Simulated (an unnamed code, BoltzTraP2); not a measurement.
## Strain and the band edges of ZnCdSe2: cost of one run

unnamed code; DFT PBEsol, scalar-relativistic, plane waves, PAW. The cell holds 4 atoms.

The input, input.yaml:

```yaml
crystal:
  lattice:
    - [2.0749768016, 1.1920282736, 6.8104820367]
    - [-2.0749768016, 1.1920282736, 6.8104820367]
    - [0.0, -2.3840565472, 6.8104820367]
  atoms:
    - { symbol: Zn, position: [0.5005948253, 0.5005948253, 0.5005948253] }
    - { symbol: Cd, position: [0.9981002981, 0.9981002981, 0.9981002981] }
    - { symbol: Se, position: [0.8697771911, 0.8697771911, 0.8697771911] }
    - { symbol: Se, position: [0.3815276856, 0.3815276856, 0.3815276856] }
kpoints:
  mp_grid: { grid: [6, 6, 6] }
hamiltonian:
  xc: pbesol
scf:
  occupations: { method: gaussian, width: 0.01 }
  n_extra_bands: 8
output:
  forces: true
  stress: true
  eigenvalues: true
  eigenstates: { kpoints: [[0.0, 0.0, 0.0], [0.0, 0.0, 0.0]] }
  write_potential: true
  volumetric_format: npy
relax:
  adjacent_minimum: "off"
  f_tol: 0.002
  max_steps: 30
```

The run is started by

```sh
> dft run input.yaml --threads 2 --pin off --max-ram 5120MiB --backend cpu --events-out ev --progress --plain --runs-dir out
```

The cutoff in use is 420 eV. For reference, a run of the same kind (4 atoms, 32 k-points, 40 bands and 1,925 plane waves; 25 SCF cycles) took 27 s and 0.51 GiB on the same hardware.

**Question.** How long does this run take on 2 threads of Intel Xeon Platinum 8259CL at 2.50GHz (Skylake/Cascade Lake), shared host, and how much memory does it need?

A cutoff of 420 eV is a sphere of radius 10.5 Å⁻¹, so a cell of 101 Å³ holds about V·G³/6π² = 1,975 plane waves. At two electrons a band, the 64 electrons need 32 bands, and 8 more are carried. Symmetry cuts the 6×6×6 mesh from 216 to 68 points. The run has 68 k-points, 40 bands and 1,929 plane waves. Taking the work of a cycle as k-points × spins × bands × plane waves, that is 2.1 times the reference, or 57 s at the reference's 25 cycles. The run needed 18 SCF cycles over 3 ionic steps, which makes it about 41 s. One copy of the wavefunctions takes 0.078 GiB at 16 bytes a coefficient, against 0.037 GiB in the reference; grids, projectors and work arrays come on top. Measured: about 45 s, with a peak of 0.59 GiB. The estimate holds within 25 %.

[Launcher and loader lines and one remark on files are left out of these logs.]

[Logs are printed without paths, hosts, clocks, repeated set-up lines and the standing remarks that a program may print on its own settings, such as how far it seeks lower states.]

[Hosts, paths, dates, database ids (printed as entryN), source tags and the programs' standing remarks are cut or masked in the printed files.]
